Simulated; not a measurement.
## Collinear magnetic orders of Fe2Si

Aim: find out whether Fe2Si carries moments, and which collinear order costs least.

Calculated with an electronic-structure code; PBEsol; plane-wave spin-polarised DFT, collinear, default PAW files, self-consistent single point.

## 1. Starting point

The structure is tetragonal, space group P4/mmm (No. 123). The conventional cell has a = 2.797 Å, b = 2.797 Å, c = 8.332 Å, α = 90.00°, β = 90.00°, γ = 90.00°. Fe has 4 Si at 2.38 Å and 4 Fe at 2.45 Å nearest. Nearest to Fe lie 8 Si at 2.42 Å. Nearest to Fe lie 12 Fe at 2.45 to 2.80 Å and 2 Si at 2.77 Å. Nearest to Si lie 9 Fe at 2.38 to 2.77 Å and 5 Si at 2.80 Å. Farther neighbours are not listed.

Coordinates:

```cif
data_structure
_symmetry_space_group_name_H-M 'P4/mmm'
_symmetry_Int_Tables_number 123
_cell_length_a 2.7972
_cell_length_b 2.7972
_cell_length_c 8.3317
_cell_angle_alpha 90.000
_cell_angle_beta 90.000
_cell_angle_gamma 90.000
_cell_volume 65.19
loop_
_atom_site_label
_atom_site_type_symbol
_atom_site_symmetry_multiplicity
_atom_site_Wyckoff_symbol
_atom_site_fract_x
_atom_site_fract_y
_atom_site_fract_z
_atom_site_occupancy
Fe1 Fe 2 g 0.00000 0.00000 0.82617 1
Fe2 Fe 1 b 0.00000 0.00000 0.50000 1
Fe3 Fe 1 c 0.50000 0.50000 0.00000 1
Si1 Si 2 h 0.50000 0.50000 0.33195 1
```

## 2. Start 1: ferro ++++

The density is converged from the given moments; the state reached depends on that start.

All moments start parallel, the simplest order.

input.yaml

```yaml
crystal:
  lattice:
    - [2.797184, 0.0, 0.0]
    - [0.0, 2.797184, 0.0]
    - [0.0, 0.0, 8.331661]
  atoms:
    - { symbol: Fe, position: [0.0, 0.0, 0.826166], spin: 2.8 }
    - { symbol: Fe, position: [0.0, 0.0, 0.173834], spin: 2.8 }
    - { symbol: Fe, position: [0.0, 0.0, 0.5], spin: 2.8 }
    - { symbol: Fe, position: [0.5, 0.5, 0.0], spin: 2.8 }
    - { symbol: Si, position: [0.5, 0.5, 0.331949] }
    - { symbol: Si, position: [0.5, 0.5, 0.668051] }
magnetization:
  spin_polarized: true
kpoints:
  mp_grid: { grid: [12, 12, 4] }
hamiltonian:
  xc: pbesol
scf:
  occupations: { method: fermi_dirac, width: 0.15 }
  lower_state_search: "off"
checkpoint:
  write: ground.run
  compress: false
  write_wavefunctions: false
  write_every: 100000
```

Launch:

```bash
$ dft run input.yaml --threads 4 --pin off --max-ram 8192MiB --backend cpu --events-out ev --progress --plain --runs-dir out
```

Numbers of over 12 decimals in the logs are rounded to 6 here.

Output:

```text
band count auto-derived: 51 (N_el = 72.0; filled up to band 36; 50 by the electrons, moments and atoms)
Engine: dft, x86_64-unknown-linux-gnu
Pseudopotentials: kind: paw
Pseudopotential: Fe, paw, valence charge 16, recommended cutoff 420 eV (normal), Fe.paw
Pseudopotential: Si, paw, valence charge 4, recommended cutoff 420 eV (normal), Si.paw
Functional definition: PBEsol
  exchange = pbesol_x
  correlation = pbesol_c
Crystal: 6 atoms, lattice volume = 65.189 Å³
Basis set: ecut = 420 eV, 1303 PW (Γ)
Bands: 51, of which v1, the nominal top of the filled ones, is band 36 counted from 1 (35 counted from 0)
Symmetry: 16 space group operations
Space group: P4/mmm (ITA 123), of the structure as read, at distance tolerance 4.0e-5 Å
Magnetic group: BNS 123.339 (UNI 999), of the structure as read, at distance tolerance 4.0e-5 Å
k-points: 84 of 576
Non-local potential: Fe, projectors of the file, l = 0: 3, l = 1: 2, l = 2: 3, l = 3: 1
Non-local potential: Si, projectors of the file, l = 0: 2, l = 1: 2, l = 2: 2
PAW form: soft (Blöchl's): semilocal exchange-correlation on the pseudo side does not see the compensation charge
PAW frozen core: Fe, regenerated for the run's functional, and the local potential with it (the file was generated under x = pbe(κ = 0.804, μ = 0.219515), c = pbe(β = 0.066725))
PAW frozen core: Si, regenerated for the run's functional, and the local potential with it (the file was generated under x = pbe(κ = 0.804, μ = 0.219515), c = pbe(β = 0.066725))
PAW one-centre angular grid: Fe, 590 points (default); XC on 64 Gauss nodes
PAW one-centre angular grid: Si, 110 points (default); XC on 64 Gauss nodes
Initial density: superposition of atomic densities (chi_scale 0.1, normalization cell)
Starting moments: Σ|m| = 11.2 μB on 4 of 6 sites
Initial wavefunctions: pseudopotential atomic-orbital guess
Functional: x = pbesol(κ = 0.804, μ = 0.123457), c = pbesol(β = 0.046)
SCF iter   1: F=—  HF=-19039.935721 eV  |F-HF|=—  |Δ(HF+E_count)|=         —  Δρ=8.44e-2 (↑8.44e-2 ↓7.57e-2)  dr2=2.29e0  dr2_m=3.39e0  M=7.346 μB ∫|m|=7.938 μB  β_m=0.30  ethr=3.10e-3  ⟨swp⟩=6.5  Hψ=32221  notcnv=0  defer=12
preconditioner: auto → Kerker (q_TF=auto, 2.774 Å⁻¹)  [metal: Δε(μ)=0.003 eV  Ē_g=8.377 eV  σ=0.150 eV  W_gap=0.01  n_scr=26 (ndim 8)  ℏωp=29.1 eV  f_vac=0.000  D(μ)=5.39/eV (n_scr^D=66)]
spin=Collinear: Kerker preconditioning applied to the charge; magnetization (m = ρ↑ − ρ↓) channel mixes plain (no charge-response kernel on spin).
SCF iter   2: F=—  HF=-19040.225407 eV  |F-HF|=—  |Δ(HF+E_count)|=   2.90e-1  Δρ=7.54e-2 (↑7.54e-2 ↓5.36e-2)  dr2=2.35e0  dr2_m=2.20e0  M=6.982 μB ∫|m|=7.638 μB  β_m=0.30  ethr=3.10e-3  ⟨swp⟩=2.0  Hψ=11543  notcnv=0  defer=375
SCF iter   3: F=—  HF=-19040.427886 eV  |F-HF|=—  |Δ(HF+E_count)|=   2.02e-1  Δρ=6.41e-2 (↑5.80e-2 ↓6.41e-2)  dr2=1.77e0  dr2_m=1.90e0  M=6.614 μB ∫|m|=7.348 μB  β_m=0.30  ethr=3.10e-3  ⟨swp⟩=2.0  Hψ=9767  notcnv=0  defer=375
SCF iter   4: F=—  HF=-19040.339134 eV  |F-HF|=—  |Δ(HF+E_count)|=   8.88e-2  Δρ=5.24e-2 (↑4.24e-2 ↓5.24e-2)  dr2=6.78e-1  dr2_m=1.22e0  M=6.396 μB ∫|m|=7.152 μB  β_m=0.30  ethr=2.46e-3  ⟨swp⟩=2.4  Hψ=12332  notcnv=0  defer=397
SCF iter   5: F=—  HF=-19040.461881 eV  |F-HF|=—  |Δ(HF+E_count)|=   1.23e-1  Δρ=4.25e-2 (↑4.25e-2 ↓3.99e-2)  dr2=1.46e-1  dr2_m=9.90e-1  M=6.118 μB ∫|m|=6.901 μB  β_m=0.30  ethr=9.42e-4  ⟨swp⟩=2.0  Hψ=10487  notcnv=0  defer=382
SCF iter   6: F=—  HF=-19040.558835 eV  |F-HF|=—  |Δ(HF+E_count)|=   9.70e-2  Δρ=4.05e-2 (↑3.50e-2 ↓4.05e-2)  dr2=5.65e-2  dr2_m=8.44e-1  M=5.879 μB ∫|m|=6.670 μB  β_m=0.30  ethr=2.03e-4  ⟨swp⟩=1.5  Hψ=9050  notcnv=0  defer=382
SCF iter   7: F=—  HF=-19040.637386 eV  |F-HF|=—  |Δ(HF+E_count)|=   7.86e-2  Δρ=3.53e-2 (↑3.26e-2 ↓3.53e-2)  dr2=2.15e-2  dr2_m=6.86e-1  M=5.674 μB ∫|m|=6.457 μB  β_m=0.30  ethr=7.85e-5  ⟨swp⟩=1.0  Hψ=8349  notcnv=0  defer=380
SCF iter   8: F=—  HF=-19040.700046 eV  |F-HF|=—  |Δ(HF+E_count)|=   6.27e-2  Δρ=2.99e-2 (↑2.99e-2 ↓2.99e-2)  dr2=1.31e-2  dr2_m=5.32e-1  M=5.509 μB ∫|m|=6.272 μB  β_m=0.30  ethr=2.98e-5  ⟨swp⟩=1.9  Hψ=9758  notcnv=0  defer=379
SCF iter   9: F=—  HF=-19040.749288 eV  |F-HF|=—  |Δ(HF+E_count)|=   4.92e-2  Δρ=2.80e-2 (↑2.73e-2 ↓2.80e-2)  dr2=1.56e-2  dr2_m=4.53e-1  M=5.349 μB ∫|m|=6.092 μB  β_m=0.30  ethr=1.82e-5  ⟨swp⟩=1.9  Hψ=9520  notcnv=0  defer=375
SCF iter  10: F=—  HF=-19040.790638 eV  |F-HF|=—  |Δ(HF+E_count)|=   4.13e-2  Δρ=2.58e-2 (↑2.45e-2 ↓2.58e-2)  dr2=3.38e-2  dr2_m=3.70e-1  M=5.217 μB ∫|m|=5.934 μB  β_m=0.30  ethr=1.82e-5  ⟨swp⟩=1.6  Hψ=8874  notcnv=0  defer=375
[...]
spin-set hold released at iteration 13 (site moments contracting): the magnetisation degrees of freedom join the quasi-Newton model from the next iteration; the mixer history was flushed
[...]
SCF iter  23: F=—  HF=-19040.927737 eV  |F-HF|=—  |Δ(HF+E_count)|=   1.58e-6  Δρ=1.55e-4 (↑6.47e-5 ↓1.55e-4)  dr2=3.89e-5  dr2_m=1.43e-6  M=4.439 μB ∫|m|=5.086 μB  β_m=0.92  ethr=1.86e-8  ⟨swp⟩=1.7  Hψ=8742  notcnv=0  defer=375
SCF iter  24: F=—  HF=-19040.927741 eV  |F-HF|=—  |Δ(HF+E_count)|=   4.25e-6  Δρ=2.78e-4 (↑1.40e-4 ↓2.78e-4)  dr2=1.17e-4  dr2_m=3.39e-6  M=4.440 μB ∫|m|=5.086 μB  β_m=0.62  ethr=1.86e-8  ⟨swp⟩=2.0  Hψ=12900  notcnv=0  defer=375  recentre
SCF iter  25: F=—  HF=-19040.927736 eV  |F-HF|=—  |Δ(HF+E_count)|=   5.65e-6  Δρ=6.20e-5 (↑4.72e-5 ↓6.20e-5)  dr2=6.53e-6  dr2_m=3.03e-7  M=4.439 μB ∫|m|=5.085 μB  β_m=0.51  ethr=1.86e-8  ⟨swp⟩=2.0  Hψ=10679  notcnv=0  defer=375
iter 26 met the thresholds in force, and the SCF goes on: an eigenvalue changes by 1.34 meV, over its tolerance of 0.50 meV (output.eigenvalues, Limitations)
SCF iter  26: F=-19040.927735 eV  HF=-19040.927735 eV  |F-HF|=5.54e-8  |Δ(HF+E_count)|=   3.02e-7  Δρ=4.49e-6 (↑3.23e-6 ↓4.49e-6)  dr2=5.71e-8  dr2_m=4.28e-9  M=4.439 μB ∫|m|=5.084 μB  β_m=0.62  ethr=1.39e-10  ⟨swp⟩=2.0  Hψ=20732  notcnv=0
iter 27 met the thresholds in force, and the SCF goes on: an eigenvalue changes by 1.05 meV, over its tolerance of 0.50 meV (output.eigenvalues, Limitations)
SCF iter  27: F=-19040.927735 eV  HF=-19040.927735 eV  |F-HF|=2.88e-8  |Δ(HF+E_count)|=   1.22e-9  Δρ=2.28e-6 (↑2.27e-6 ↓2.28e-6)  dr2=2.91e-8  dr2_m=7.13e-10  M=4.439 μB ∫|m|=5.084 μB  β_m=1.00  ethr=7.93e-11  ⟨swp⟩=1.0  Hψ=17434  notcnv=0
Mixer restart at iter 27: flushing history
SCF iter  28: F=-19040.927714 eV  HF=-19040.927736 eV  |F-HF|=2.18e-5  |Δ(HF+E_count)|=   7.58e-7  Δρ=6.54e-5 (↑6.06e-5 ↓6.54e-5)  dr2=2.21e-5  dr2_m=1.14e-7  M=4.439 μB ∫|m|=5.084 μB  β_m=1.00  ethr=4.05e-11  ⟨swp⟩=2.7  Hψ=15172  notcnv=0  defer=374  κ⁻¹=1.0e0(r=1)
SCF iter  29: F=-19040.927735 eV  HF=-19040.927735 eV  |F-HF|=2.45e-8  |Δ(HF+E_count)|=   7.57e-7  Δρ=3.75e-6 (↑2.44e-6 ↓3.75e-6)  dr2=2.60e-8  dr2_m=7.07e-10  M=4.439 μB ∫|m|=5.084 μB  ethr=4.05e-11  ⟨swp⟩=1.0  Hψ=24286  notcnv=0
SCF 1 converged in 29 iterations: F = -19040.927735 eV  dr2 = 2.60e-8
  greatest PAW one-centre occupation: 1.002 electrons in one spin orbital (limit 2), on the Fe atom at site 3 (counted from 0), in its partial waves of l = 1
SCF converged after 29 iterations
an eigenvalue changed by more than its tolerance at an iteration that met the thresholds in force, so the SCF went on 2 times, its first undamped step at iteration 27: the last check found none over its tolerance
Magnetization: 4.4393 μB (38.2197 up, 33.7803 down)
Absolute magnetization: 5.0859 μB (∫|ρ↑−ρ↓|, with the PAW one-centre terms)
Spin contamination: 0.1957 ħ² per cell (⟨S²⟩ above its minimum at these occupations)
Per-site moments (μB) at R_I (Å): [(1.034822, 0.980289), (1.034822, 0.980289), (-0.127453, 0.999623), (2.612209, 1.011237), (-0.020760, 0.980289), (-0.020760, 0.980289)]
Free energy (F): -19040.927735 eV
Harris-Foulkes:  -19040.927735 eV  (|F-HF|=2.45e-8)
Internal energy: -19040.611005 eV  (E = F + TS)
E sigma→0 (E₀):  -19040.769370 eV
Entropy (-TS):   -0.316731 eV (-52.788 meV/atom)
Fermi energy:    17.901342 eV
--- Per-component energies (eV) ---
  E_band       = -800.083713
  E_kinetic    = 1511.167904
  E_local      = -10401.595878  (includes V_loc(G=0)·N_el)
  E_nonlocal   = 918.384100
  E_hartree    = 4537.066262
  E_xc         = -587.296716
  E_vxc        = -712.040143  (∫ρ·V_xc dr)
  E_paw        = -6334.283978  (= ΣΔE_a)
  E_vpaw       = -1190.136876  (= ΣTr[D̂ρ^β])
  E_aug_tail   = 0.003303  (compensation charges beyond the density's cutoff)
  E_ewald      = -8684.835930
  E_core_change = 0.779928  (= ΣΔE_core)
  E_smearing   = -0.316731  (= −TS)
  E_closure    = -0.000000  (closes the sum)
  Σ components = -19040.927735   (vs F -19040.927735, Δ=0.00e0)
```

Elapsed: 46 s, on 4 threads of AMD EPYC 7571, shared host; peak memory 0.7 GiB.

Site moment by atom:

| atom | site moment (μB) |
| --- | --- |
| Fe1 | 1.03 |
| Fe2 | 1.03 |
| Fe3 | -0.13 |
| Fe4 | 2.61 |
| Si5 | -0.02 |
| Si6 | -0.02 |

The run ends ferromagnetic, with moments up to 2.61 μB; some typed moments fell under 0.15 μB.

## 3. Start 2: antiferro ++−−

Now an order with opposed moments, at the same cutoff and smearing.

input.yaml, as its differences from that of step 2:

```diff
@@ -8,4 +8,4 @@
     - { symbol: Fe, position: [0.0, 0.0, 0.173834], spin: 2.8 }
-    - { symbol: Fe, position: [0.0, 0.0, 0.5], spin: 2.8 }
-    - { symbol: Fe, position: [0.5, 0.5, 0.0], spin: 2.8 }
+    - { symbol: Fe, position: [0.0, 0.0, 0.5], spin: -2.8 }
+    - { symbol: Fe, position: [0.5, 0.5, 0.0], spin: -2.8 }
     - { symbol: Si, position: [0.5, 0.5, 0.331949] }
```

Output:

```text
[...]
Crystal: 6 atoms, lattice volume = 65.189 Å³
Basis set: ecut = 420 eV, 1303 PW (Γ)
Bands: 51, of which v1, the nominal top of the filled ones, is band 36 counted from 1 (35 counted from 0)
Symmetry: 16 space group operations
[...]
k-points: 84 of 576
[...]
Starting moments: Σ|m| = 11.2 μB on 4 of 6 sites
Starting magnetic order: compensated ferrimagnet; no operation exchanges its spin sublattices
[...]
SCF iter   1: F=—  HF=-19039.356044 eV  |F-HF|=—  |Δ(HF+E_count)|=         —  Δρ=9.75e-2 (↑9.75e-2 ↓9.13e-2)  dr2=2.72e0  dr2_m=4.59e0  M=-0.320 μB ∫|m|=7.333 μB  β_m=0.30  ethr=3.10e-3  ⟨swp⟩=5.5  Hψ=31696  notcnv=0  defer=125
[...]
SCF iter  21: F=—  HF=-19040.709125 eV  |F-HF|=—  |Δ(HF+E_count)|=   3.45e-2  Δρ=2.66e-2 (↑2.24e-2 ↓2.66e-2)  dr2=1.12e-1  dr2_m=3.37e-1  M=-3.175 μB ∫|m|=3.350 μB  β_m=0.30  ethr=1.83e-7  ⟨swp⟩=2.9  Hψ=16426  notcnv=0  defer=358
[...]
spin-set hold released at iteration 21 (site moments' squared step at or under half its running peak, from the soft ceiling on): the magnetisation degrees of freedom join the quasi-Newton model from the next iteration; the mixer history was flushed
SCF iter  22: F=—  HF=-19040.745507 eV  |F-HF|=—  |Δ(HF+E_count)|=   3.64e-2  Δρ=2.79e-2 (↑2.79e-2 ↓1.63e-2)  dr2=2.15e-1  dr2_m=2.56e-1  M=-3.170 μB ∫|m|=3.351 μB  β_m=0.56  ethr=1.83e-7  ⟨swp⟩=3.1  Hψ=19675  notcnv=0  defer=358
[...]
SCF iter  39: F=-19040.927735 eV  HF=-19040.927735 eV  |F-HF|=5.94e-9  |Δ(HF+E_count)|=   8.50e-9  Δρ=1.46e-6 (↑1.40e-6 ↓1.46e-6)  dr2=5.81e-9  dr2_m=6.31e-11  M=-4.439 μB ∫|m|=5.084 μB  ethr=1.39e-10  ⟨swp⟩=1.0  Hψ=17446  notcnv=0
WARN: the starting moments were not kept: 2 of 4 ended reversed and 1 kept their direction, counting a site from 0.1 of the cell's largest site moment. The largest reversed, site 1 (counted from 0, in the order of the report's site_moments_mub), started with +2.8 μB and closes at -1.0e0 μB in its sphere. The starting moments cancel, and the net magnetisation is 4.5e0 μB in size, over 0.1 of its absolute magnetisation [...]
SCF 1 converged in 39 iterations: F = -19040.927735 eV  dr2 = 5.81e-9
[...]
SCF converged after 39 iterations
Magnetization: -4.4393 μB (33.7803 up, 38.2197 down)
Absolute magnetization: 5.0858 μB (∫|ρ↑−ρ↓|, with the PAW one-centre terms)
[...]
Per-site moments (μB) at R_I (Å): [(-1.034823, 0.980289), (-1.034823, 0.980289), (0.127464, 0.999623), (-2.612183, 1.011237), (0.020759, 0.980289), (0.020759, 0.980289)]
Free energy (F): -19040.927735 eV
[...]
Internal energy: -19040.611001 eV  (E = F + TS)
E sigma→0 (E₀):  -19040.769368 eV
Entropy (-TS):   -0.316735 eV (-52.789 meV/atom)
Fermi energy:    17.901336 eV
[...]
```

Wall time 66 s (4 threads); peak memory 0.72 GiB; 4.1 min of CPU time.

Site moment by atom:

| atom | site moment (μB) |
| --- | --- |
| Fe1 | -1.03 |
| Fe2 | -1.03 |
| Fe3 | 0.13 |
| Fe4 | -2.61 |
| Si5 | 0.02 |
| Si6 | 0.02 |

The run ends ferromagnetic, with moments up to 2.61 μB; some typed moments turned over.

## 4. Order 3, typed as antiferro +−+−

A self-consistent run from these starting moments shows which magnetic state they lead to.

input.yaml, the sections that differ from step 3:

```yaml
crystal:
  lattice:
    - [2.797184, 0.0, 0.0]
    - [0.0, 2.797184, 0.0]
    - [0.0, 0.0, 8.331661]
  atoms:
    - { symbol: Fe, position: [0.0, 0.0, 0.826166], spin: 2.8 }
    - { symbol: Fe, position: [0.0, 0.0, 0.173834], spin: -2.8 }
    - { symbol: Fe, position: [0.0, 0.0, 0.5], spin: 2.8 }
    - { symbol: Fe, position: [0.5, 0.5, 0.0], spin: -2.8 }
    - { symbol: Si, position: [0.5, 0.5, 0.331949] }
    - { symbol: Si, position: [0.5, 0.5, 0.668051] }
# magnetization, kpoints, hamiltonian, scf, checkpoint: as in step 3
```

Output:

```text
[...]
Crystal: 6 atoms, lattice volume = 65.189 Å³
Basis set: ecut = 420 eV, 1303 PW (Γ)
Bands: 51, of which v1, the nominal top of the filled ones, is band 36 counted from 1 (35 counted from 0)
Symmetry: 8 space group operations
[...]
k-points: 84 of 576 (time reversal used)
[...]
Starting moments: Σ|m| = 11.2 μB on 4 of 6 sites
[...]
Per-site moments (μB) at R_I (Å): [(-1.034816, 0.980289), (-1.034799, 0.980289), (0.127477, 0.999623), (-2.612187, 1.011237), (0.020757, 0.980289), (0.020757, 0.980289)]
Free energy (F): -19040.927735 eV
[...]
Internal energy: -19040.611001 eV  (E = F + TS)
E sigma→0 (E₀):  -19040.769368 eV
Entropy (-TS):   -0.316735 eV (-52.789 meV/atom)
Fermi energy:    17.901349 eV
[...]
[key lines of the parts left out:]
SCF converged after 36 iterations
Magnetization: -4.4393 μB (33.7804 up, 38.2196 down)
```

Wall time 1.9 min (4 threads); peak memory 0.69 GiB; 7.2 min of CPU time.

Site moment by atom:

| atom | site moment (μB) |
| --- | --- |
| Fe1 | -1.03 |
| Fe2 | -1.03 |
| Fe3 | 0.13 |
| Fe4 | -2.61 |
| Si5 | 0.02 |
| Si6 | 0.02 |

The run ends ferromagnetic, with moments up to 2.61 μB; some typed moments turned over.

## 5. Start 4: antiferro q=(0,1/2,0) +−−++−+−

Wavevectors q are in fractions of the reciprocal vectors of the first cell as typed.

This order needs a doubled cell of 12 atoms.

input.yaml, the sections that differ from step 4:

```yaml
crystal:
  lattice:
    - [2.797184, 0.0, 0.0]
    - [0.0, 5.594368, 0.0]
    - [0.0, 0.0, 8.331661]
  atoms:
    - { symbol: Fe, position: [0.0, 0.0, 0.826166], spin: 2.8 }
    - { symbol: Fe, position: [0.0, 0.5, 0.826166], spin: -2.8 }
    - { symbol: Fe, position: [0.0, 0.0, 0.173834], spin: -2.8 }
    - { symbol: Fe, position: [0.0, 0.5, 0.173834], spin: 2.8 }
    - { symbol: Fe, position: [0.0, 0.0, 0.5], spin: 2.8 }
    - { symbol: Fe, position: [0.0, 0.5, 0.5], spin: -2.8 }
    - { symbol: Fe, position: [0.5, 0.25, 0.0], spin: 2.8 }
    - { symbol: Fe, position: [0.5, 0.75, 0.0], spin: -2.8 }
    - { symbol: Si, position: [0.5, 0.25, 0.331949] }
    - { symbol: Si, position: [0.5, 0.75, 0.331949] }
    - { symbol: Si, position: [0.5, 0.25, 0.668051] }
    - { symbol: Si, position: [0.5, 0.75, 0.668051] }
kpoints:
  mp_grid: { grid: [12, 6, 4] }
# magnetization, hamiltonian, scf, checkpoint: as in step 4
```

Output:

```text
[...]
Crystal: 12 atoms, lattice volume = 130.378 Å³
Basis set: ecut = 420 eV, 2577 PW (Γ)
Bands: 101, of which v1, the nominal top of the filled ones, is band 72 counted from 1 (71 counted from 0)
Symmetry: 2 space group operations
[...]
k-points: 98 of 288 (time reversal used)
[...]
Starting moments: Σ|m| = 22.4 μB on 8 of 12 sites
[...]
Free energy (F): -38081.526787 eV
[...]
Internal energy: -38080.806746 eV  (E = F + TS)
E sigma→0 (E₀):  -38081.166766 eV
Entropy (-TS):   -0.720041 eV (-60.003 meV/atom)
Fermi energy:    17.997904 eV
[...]
[key lines of the parts left out:]
SCF converged after 34 iterations
Magnetization: 0.0000 μB (72.0000 up, 72.0000 down)
```

Elapsed: 4.6 min, on 4 threads; peak memory 1.6 GiB.

The run ends antiferromagnetic, with moments up to 2.55 μB; some typed moments fell under 0.15 μB, 27.4 meV an atom above the first run in free energy.

[end of part 1 of 2]

[Logs and program files are shortened in this print: banners, set-up blocks, solver, clock and traceback lines can be left out without a mark of their own.]

[Logs are printed without paths, hosts, clocks, repeated set-up lines and the standing remarks that a program may print on its own settings, such as how far it seeks lower states.]

[Hosts, paths, dates, database ids (printed as entryN), source tags and the programs' standing remarks are cut or masked in the printed files.]

[Where a cell is said to come from a database of computed structures, the database is the Materials Project.]
